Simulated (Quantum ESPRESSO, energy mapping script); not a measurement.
# CrPdO2: exchange couplings from total energies

Wanted: the magnetic order of CrPdO2, its couplings and an estimate of its ordering temperature, by PBE+U (3.5 eV), QE, GBRV.

Program: Quantum ESPRESSO 7.5. Level of theory: PBE with U = 3.5 eV on Cr d, ortho-atomic projectors; plane waves, U on orthogonalised atomic orbitals unless named otherwise, collinear spin, no spin–orbit coupling. Results are calculated unless marked as measured.

### 1. Starting point

It takes space group R-3m (No. 166, trigonal). Conventional cell: a = 2.944 Å, b = 2.944 Å, c = 18.058 Å, α = 90.00°, β = 90.00°, γ = 120.00°. Cr has 6 O at 1.97 Å nearest. Nearest to Pd lie 2 O at 2.01 Å. Nearest to O lie 3 Cr at 1.97 Å and 1 Pd at 2.01 Å. Farther neighbours and most contacts between anions are not listed.

As a file:

```cif
data_structure
_symmetry_space_group_name_H-M 'R-3m:H'
_symmetry_Int_Tables_number 166
_cell_length_a 2.9441
_cell_length_b 2.9441
_cell_length_c 18.0582
_cell_angle_alpha 90.000
_cell_angle_beta 90.000
_cell_angle_gamma 120.000
_cell_volume 135.55
loop_
_atom_site_label
_atom_site_type_symbol
_atom_site_symmetry_multiplicity
_atom_site_Wyckoff_symbol
_atom_site_fract_x
_atom_site_fract_y
_atom_site_fract_z
_atom_site_occupancy
Cr1 Cr 3 b 0.66667 0.33333 0.83333 1
Pd1 Pd 3 a 0.00000 0.00000 0.00000 1
O1 O 6 c 0.00000 0.00000 0.88867 1
```

The cell comes from a database of computed structures, and need not be the one that the compound takes in experiment.

A Hubbard U penalises fractional filling of the shell. It raises the cost of virtual hops to the neighbours, so couplings that rest on such hops usually weaken. These runs use Quantum ESPRESSO.

### 2. A first run with parallel moments

One run in the crystal's own cell, under PBE with U = 2.62 eV on Cr d, ortho-atomic projectors, Quantum ESPRESSO with GBRV potentials, shows which elements keep a moment. Transition or f elements with 0.3 μB or more enter the spin model; moments induced on other atoms do not.

pw.in reads:

```
&control
  calculation = 'scf'
  prefix = 'pw'
  outdir = './tmp/'
  pseudo_dir = './pseudo/'
  verbosity = 'low'
/
&system
  ibrav = 0
  nat = 4
  ntyp = 3
  ecutwfc = 45
  ecutrho = 360
  nbnd = 34
  occupations = 'smearing'
  smearing = 'fd'
  degauss = 0.00367493
  nspin = 2
  starting_magnetization(1) = 0.2143
/
&electrons
  conv_thr = 1.0e-08
  electron_maxstep = 120
  mixing_beta = 0.3
  mixing_mode = 'plain'
/
ATOMIC_SPECIES
  Cr 51.9961 Cr.upf
  Pd 106.4200 Pd.upf
  O 15.9990 O.upf
CELL_PARAMETERS angstrom
  1.47205629 0.84989209 6.01939764
  -1.47205629 0.84989209 6.01939764
  0.00000000 -1.69978419 6.01939764
ATOMIC_POSITIONS crystal
  Cr 0.50000000 0.50000000 0.50000000
  Pd 0.00000000 0.00000000 0.00000000
  O 0.88867409 0.88867409 0.88867409
  O 0.11132591 0.11132591 0.11132591
K_POINTS automatic
  8 8 8 0 0 0
HUBBARD {ortho-atomic}
U Cr-3d 2.62
```

Launch:

```bash
> OMP_NUM_THREADS=1 mpirun -n 4 pw.x -nk 4 -in pw.in > pw.out
```

What it wrote:

```text
Program PWSCF v.7.5 starts
[...]
unit-cell volume          =     304.9222 (a.u.)^3
     number of atoms/cell      =            4
[...]
number of electrons       =        42.00
     number of Kohn-Sham states=           34
     kinetic-energy cutoff     =      45.0000  Ry
     charge density cutoff     =     360.0000  Ry
     scf convergence threshold =      1.0E-08
[...]
Exchange-correlation= SLA  PW   PBE  PBE
[...]
Hubbard projectors: ortho-atomic
     Hubbard parameters of DFT+U (Dudarev formulation) in eV:
[...]
atomic species   magnetization
[...]
12 Sym. Ops., with inversion, found
[...]
number of k points=    65  Fermi-Dirac smearing, width (Ry)=  0.0037
[...]
Number of occupied Hubbard levels =    3.4000
     Atomic wfc used for Hubbard projectors are orthogonalized
[...]
iteration #  1     ecut=    45.00 Ry     beta= 0.30
[...]
Number of occupied Hubbard levels =    7.8260
[...]
total energy              =    -424.06205176 Ry
     estimated scf accuracy    <      34.30532266 Ry
     total magnetization       =     2.18 Bohr mag/cell
     absolute magnetization    =     2.30 Bohr mag/cell
     iteration #  2     ecut=    45.00 Ry     beta= 0.30
[...]
total energy              =    -436.18655812 Ry
     estimated scf accuracy    <      68.72234333 Ry
     total magnetization       =     0.35 Bohr mag/cell
     absolute magnetization    =     0.38 Bohr mag/cell
     iteration #  3     ecut=    45.00 Ry     beta= 0.30
[...]
total energy              =    -439.43707364 Ry
     estimated scf accuracy    <      15.32514047 Ry
     total magnetization       =     0.00 Bohr mag/cell
     absolute magnetization    =     0.32 Bohr mag/cell
[...]
total energy              =    -438.79704426 Ry
[...]
iteration # 23     ecut=    45.00 Ry     beta= 0.30
[...]
total energy              =    -438.79704432 Ry
     estimated scf accuracy    <       0.00000002 Ry
     total magnetization       =     2.90 Bohr mag/cell
     absolute magnetization    =     3.14 Bohr mag/cell
     iteration # 24     ecut=    45.00 Ry     beta= 0.30
[...]
Magnetic moment per site  (integrated on atomic sphere of radius R)
     atom   1 (R=0.130)  charge= 10.8931  magn=  2.4470
     atom   2 (R=0.133)  charge= 12.0001  magn= -0.0298
     atom   3 (R=0.130)  charge=  5.4962  magn= -0.0234
     atom   4 (R=0.130)  charge=  5.4962  magn= -0.0234
     End of self-consistent calculation
     =================== HUBBARD OCCUPATIONS ===================
     ------------------------ ATOM    1 ------------------------
     Tr[ns(  1)] (up, down, total) =   3.58316  0.59736  4.18052
     Atomic magnetic moment for atom   1 =   2.98580
     SPIN  1
     eigenvalues:
       0.320  0.320  0.981  0.981  0.982
     eigenvectors (columns):
       0.000 -0.000  0.000 -0.000  1.000
      -0.645 -0.475  0.006 -0.599 -0.000
[...]
occupation matrix ns (before diag.):
[...]
SPIN  2
     eigenvalues:
[...]
eigenvectors (columns):
[...]
occupation matrix ns (before diag.):
[...]
0.000 -0.000  0.071  0.121 -0.000
       0.000  0.071 -0.000 -0.000  0.121
     Number of occupied Hubbard levels =    4.1805
     Number of k-points >= 100: set verbosity='high' to print the bands.
     the Fermi energy is    13.0685 ev
!    total energy              =    -438.79704433 Ry
     estimated scf accuracy    <          1.3E-09 Ry
     smearing contrib. (-TS)   =      -0.00082126 Ry
     internal energy E=F+TS    =    -438.79622307 Ry
     The total energy is F=E-TS. E is the sum of the following terms:
     one-electron contribution =    -159.60512811 Ry
     hartree contribution      =     106.10788979 Ry
     xc contribution           =     -68.58237056 Ry
     ewald contribution        =    -316.81187686 Ry
     Hubbard energy            =       0.09526266 Ry
     total magnetization       =     2.90 Bohr mag/cell
     absolute magnetization    =     3.14 Bohr mag/cell
     convergence has been achieved in  24 iterations
=------------------------------------------------------------------------------=
   JOB DONE.
=------------------------------------------------------------------------------=
```

It took 3.8 min on 4 MPI ranks of Arm Neoverse V2, shared host; peak memory 0.75 GiB; 15 min of CPU time.

Spin moment in the sphere by atom:

| atom | spin moment in the sphere (μB) |
| --- | --- |
| Cr1 | 2.45 |
| Pd2 | -0.03 |
| O3 | -0.02 |
| O4 | -0.02 |

The run ends ferromagnetic; Cr carries the moments.

### 3. Parallel start in cell A (8 atoms)

Each cell gets its own parallel run on the same mesh, so that most of the mesh error cancels in the differences.

The potential files are GBRV's for PBE; pw.x takes the functional from them.

pw.in reads:

```
&control
  calculation = 'scf'
  prefix = 'pw'
  outdir = './tmp/'
  pseudo_dir = './pseudo/'
  verbosity = 'low'
/
&system
  ibrav = 0
  nat = 8
  ntyp = 3
  ecutwfc = 45
  ecutrho = 360
  nbnd = 64
  occupations = 'smearing'
  smearing = 'fd'
  degauss = 0.00367493
  nspin = 2
  starting_magnetization(1) = 0.2143
/
&electrons
  conv_thr = 2.0e-08
  electron_maxstep = 120
  mixing_beta = 0.3
  mixing_mode = 'plain'
/
ATOMIC_SPECIES
  Cr 51.9961 Cr.upf
  Pd 106.4200 Pd.upf
  O 15.9990 O.upf
CELL_PARAMETERS angstrom
  -1.47205629 2.54967629 0.00000000
  -4.41616887 -2.54967629 0.00000000
  1.47205629 0.84989209 6.01939764
ATOMIC_POSITIONS crystal
  Cr 0.50000000 0.00000000 0.50000000
  Cr 0.00000000 0.50000000 0.50000000
  Pd 0.50000000 0.50000000 0.00000000
  Pd 0.00000000 0.00000000 0.00000000
  O 0.50000000 0.38867409 0.66602227
  O 0.00000000 0.88867409 0.66602227
  O 0.50000000 0.61132591 0.33397773
  O 0.00000000 0.11132591 0.33397773
K_POINTS automatic
  10 6 5 0 0 0
HUBBARD {ortho-atomic}
U Cr-3d 3.5
```

What it wrote:

```text
[banner, memory and clock lines left out]
Program PWSCF v.7.5 starts
[...]
unit-cell volume          =     609.8445 (a.u.)^3
     number of atoms/cell      =            8
[...]
number of electrons       =        84.00
     number of Kohn-Sham states=           64
     kinetic-energy cutoff     =      45.0000  Ry
     charge density cutoff     =     360.0000  Ry
     scf convergence threshold =      2.0E-08
[...]
Exchange-correlation= SLA  PW   PBE  PBE
[...]
Hubbard projectors: ortho-atomic
     Hubbard parameters of DFT+U (Dudarev formulation) in eV:
[...]
atomic species   magnetization
[...]
4 Sym. Ops., with inversion, found
[...]
number of k points=    96  Fermi-Dirac smearing, width (Ry)=  0.0037
[...]
Number of occupied Hubbard levels =    6.8000
     Atomic wfc used for Hubbard projectors are orthogonalized
[...]
iteration #  1     ecut=    45.00 Ry     beta= 0.30
[...]
Number of occupied Hubbard levels =   14.9668
[...]
total energy              =    -851.26984579 Ry
     estimated scf accuracy    <      61.90792242 Ry
     total magnetization       =     5.00 Bohr mag/cell
     absolute magnetization    =     5.26 Bohr mag/cell
     iteration #  2     ecut=    45.00 Ry     beta= 0.30
[...]
total energy              =    -872.69692922 Ry
     estimated scf accuracy    <     121.23935813 Ry
     total magnetization       =     0.48 Bohr mag/cell
     absolute magnetization    =     0.58 Bohr mag/cell
     iteration #  3     ecut=    45.00 Ry     beta= 0.30
[...]
total energy              =    -878.05771299 Ry
     estimated scf accuracy    <      27.84252119 Ry
     total magnetization       =     0.07 Bohr mag/cell
     absolute magnetization    =     1.03 Bohr mag/cell
     iteration #  4     ecut=    45.00 Ry     beta= 0.30
[...]
total energy              =    -876.61308119 Ry
     estimated scf accuracy    <      12.29291226 Ry
     total magnetization       =     2.02 Bohr mag/cell
     absolute magnetization    =     2.95 Bohr mag/cell
     iteration #  5     ecut=    45.00 Ry     beta= 0.30
[...]
total energy              =    -877.26220669 Ry
     estimated scf accuracy    <       0.83579504 Ry
     total magnetization       =     4.78 Bohr mag/cell
     absolute magnetization    =     5.80 Bohr mag/cell
     iteration #  6     ecut=    45.00 Ry     beta= 0.30
[...]
total energy              =    -877.44524363 Ry
     estimated scf accuracy    <       0.21731855 Ry
     total magnetization       =     5.84 Bohr mag/cell
     absolute magnetization    =     6.44 Bohr mag/cell
     iteration #  7     ecut=    45.00 Ry     beta= 0.30
[...]
total energy              =    -877.56106970 Ry
     estimated scf accuracy    <       0.21376808 Ry
     total magnetization       =     5.72 Bohr mag/cell
     absolute magnetization    =     6.31 Bohr mag/cell
     iteration #  8     ecut=    45.00 Ry     beta= 0.30
[...]
total energy              =    -877.54858502 Ry
     estimated scf accuracy    <       0.58530132 Ry
     total magnetization       =     5.51 Bohr mag/cell
     absolute magnetization    =     6.06 Bohr mag/cell
     iteration #  9     ecut=    45.00 Ry     beta= 0.30
[...]
total energy              =    -877.53155895 Ry
     estimated scf accuracy    <       0.19443075 Ry
     total magnetization       =     5.82 Bohr mag/cell
     absolute magnetization    =     6.27 Bohr mag/cell
     iteration # 10     ecut=    45.00 Ry     beta= 0.30
[...]
total energy              =    -877.52841659 Ry
     estimated scf accuracy    <       0.04778528 Ry
     total magnetization       =     5.91 Bohr mag/cell
     absolute magnetization    =     6.35 Bohr mag/cell
[...]
total energy              =    -877.53370521 Ry
[...]
iteration # 16     ecut=    45.00 Ry     beta= 0.30
[...]
total energy              =    -877.53373342 Ry
     estimated scf accuracy    <       0.00000516 Ry
     total magnetization       =     5.89 Bohr mag/cell
     absolute magnetization    =     6.33 Bohr mag/cell
     iteration # 17     ecut=    45.00 Ry     beta= 0.30
[...]
total energy              =    -877.53373665 Ry
     estimated scf accuracy    <       0.00000171 Ry
     total magnetization       =     5.89 Bohr mag/cell
     absolute magnetization    =     6.33 Bohr mag/cell
     iteration # 18     ecut=    45.00 Ry     beta= 0.30
[...]
total energy              =    -877.53373732 Ry
     estimated scf accuracy    <       0.00000159 Ry
     total magnetization       =     5.89 Bohr mag/cell
     absolute magnetization    =     6.33 Bohr mag/cell
     iteration # 19     ecut=    45.00 Ry     beta= 0.30
[...]
total energy              =    -877.53373763 Ry
     estimated scf accuracy    <       0.00000005 Ry
     total magnetization       =     5.89 Bohr mag/cell
     absolute magnetization    =     6.32 Bohr mag/cell
     iteration # 20     ecut=    45.00 Ry     beta= 0.30
[...]
Magnetic moment per site  (integrated on atomic sphere of radius R)
     atom   1 (R=0.276)  charge= 10.8858  magn=  2.4723
     atom   2 (R=0.276)  charge= 10.8858  magn=  2.4723
     atom   3 (R=0.282)  charge= 11.9978  magn= -0.0154
     atom   4 (R=0.282)  charge= 11.9978  magn= -0.0154
     atom   5 (R=0.276)  charge=  5.5014  magn= -0.0286
     atom   6 (R=0.276)  charge=  5.5014  magn= -0.0286
     atom   7 (R=0.276)  charge=  5.5014  magn= -0.0286
     atom   8 (R=0.276)  charge=  5.5014  magn= -0.0286
     End of self-consistent calculation
     =================== HUBBARD OCCUPATIONS ===================
     ------------------------ ATOM    1 ------------------------
     Tr[ns(  1)] (up, down, total) =   3.58600  0.57158  4.15758
     Atomic magnetic moment for atom   1 =   3.01441
     SPIN  1
     eigenvalues:
       0.315  0.315  0.985  0.985  0.986
     eigenvectors (columns):
       0.000 -0.000 -0.000 -0.008  1.000
      -0.693 -0.400 -0.300 -0.520 -0.004
      -0.400  0.693  0.520 -0.300 -0.002
      -0.300  0.520 -0.693  0.400  0.003
      -0.520 -0.300  0.400  0.693  0.006
     occupation matrix ns (before diag.):
       0.986  0.000  0.000  0.000  0.000
       0.000  0.556 -0.000 -0.000 -0.322
       0.000 -0.000  0.556 -0.322 -0.000
       0.000 -0.000 -0.322  0.744  0.000
[...]
SPIN  2
     eigenvalues:
[...]
eigenvectors (columns):
[...]
occupation matrix ns (before diag.):
[...]
------------------------ ATOM    2 ------------------------
     Tr[ns(  2)] (up, down, total) =   3.58600  0.57159  4.15759
     Atomic magnetic moment for atom   2 =   3.01441
     SPIN  1
     eigenvalues:
[...]
eigenvectors (columns):
[...]
occupation matrix ns (before diag.):
[...]
SPIN  2
     eigenvalues:
[...]
eigenvectors (columns):
[...]
occupation matrix ns (before diag.):
       0.045  0.000  0.000 -0.000 -0.000
       0.000  0.147 -0.000 -0.000  0.070
       0.000 -0.000  0.147  0.070 -0.000
      -0.000 -0.000  0.070  0.116 -0.000
      -0.000  0.070 -0.000 -0.000  0.116
     Number of occupied Hubbard levels =    8.3152
     Number of k-points >= 100: set verbosity='high' to print the bands.
     the Fermi energy is    13.2297 ev
!    total energy              =    -877.53373768 Ry
     estimated scf accuracy    <       0.00000001 Ry
     smearing contrib. (-TS)   =      -0.00096417 Ry
     internal energy E=F+TS    =    -877.53277351 Ry
     The total energy is F=E-TS. E is the sum of the following terms:
     one-electron contribution =    -319.10926632 Ry
     hartree contribution      =     212.12893898 Ry
     xc contribution           =    -137.17422876 Ry
     ewald contribution        =    -633.62375290 Ry
     Hubbard energy            =       0.24553549 Ry
     total magnetization       =     5.89 Bohr mag/cell
     absolute magnetization    =     6.32 Bohr mag/cell
     convergence has been achieved in  20 iterations
```

The job ended after 5.3 min (4 MPI ranks; peak memory 1.4 GiB; 21 min of CPU time).

Spin moment in the sphere by atom:

| atom | spin moment in the sphere (μB) |
| --- | --- |
| Cr1 | 2.47 |
| Cr2 | 2.47 |
| Pd3 | -0.02 |
| Pd4 | -0.02 |
| O5 | -0.03 |
| O6 | -0.03 |
| O7 | -0.03 |
| O8 | -0.03 |

The run ends ferromagnetic.

[end of part 1 of 2]

[Logs and program files are shortened in this print: banners, set-up blocks, solver, clock and traceback lines can be left out without a mark of their own.]

[Logs are printed without paths, hosts, clocks, repeated set-up lines and the standing remarks that a program may print on its own settings, such as how far it seeks lower states.]

[Hosts, paths, dates, database ids (printed as entryN), source tags and the programs' standing remarks are cut or masked in the printed files.]

[Where a cell is said to come from a database of computed structures, the database is the Materials Project.]
